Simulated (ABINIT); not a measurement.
An input for ABINIT 10.8.3 (Na3P (P6_3/mmc)):

```
acell 3*1.0 Angstrom
rprim 
  4.979999999973 0.000000000006 0.000000000000
  -2.489999999992 4.312806510820 0.000000000000
  0.000000000000 0.000000000000 8.797000000000
ntypat 2
znucl 11 15
natom 8
typat 1 1 1 1 1 1 2 2
xred 
  0.000000000000 0.000000000000 0.250000000000
  0.000000000000 0.000000000000 0.750000000000
  0.333333333333 0.666666666667 0.583000000000
  0.666666666667 0.333333333333 0.083000000000
  0.333333333333 0.666666666667 0.917000000000
  0.666666666667 0.333333333333 0.417000000000
  0.333333333333 0.666666666667 0.250000000000
  0.666666666667 0.333333333333 0.750000000000
pp_dirpath "pseudos"
pseudos "Na.upf, P.upf"
ecut 38
ngkpt 3 3 1
nshiftk 1
shiftk 0 0 0
kptopt 1
chksymbreak 0
istwfk *1
occopt 1
irdwfk 1
optdriver 3
nband 95
ecuteps 3.2
inclvkb 2
awtr 1
symchi 1
indata_prefix "in"
outdata_prefix "out"
tmpdata_prefix "tmp"
```

```sh
OMP_NUM_THREADS=1 mpirun -n 4 abinit run.abi > log
```

Question: Estimate wall time and host memory on 4 MPI ranks of Arm Neoverse N1, shared host.

It took 42 s; on shared hardware allow 21 s to 85 s. Peak host memory was 1.5 GiB.

[Paths, hosts, dates, memory and timing lines, banners, echoed tables and standing remarks are left out of the program output.]

[Logs are printed without paths, hosts, clocks, repeated set-up lines and the standing remarks that a program may print on its own settings, such as how far it seeks lower states.]

[Runs of the session that timed out or met a known fault of the program may be left out.]

[Hosts, paths, dates, database ids (printed as entryN), source tags and the programs' standing remarks are cut or masked in the printed files.]

[G0W0 gaps are taken among the corrected bands and points alone; a level outside them can change the order at an edge.]

[Where the unnamed code stands beside ABINIT at settings called matched, ABINIT's density can come from a denser mesh and the files from another edition; pairs whose starting gaps differed by over 0.03 eV were left out, so agreement reads better than it is.]
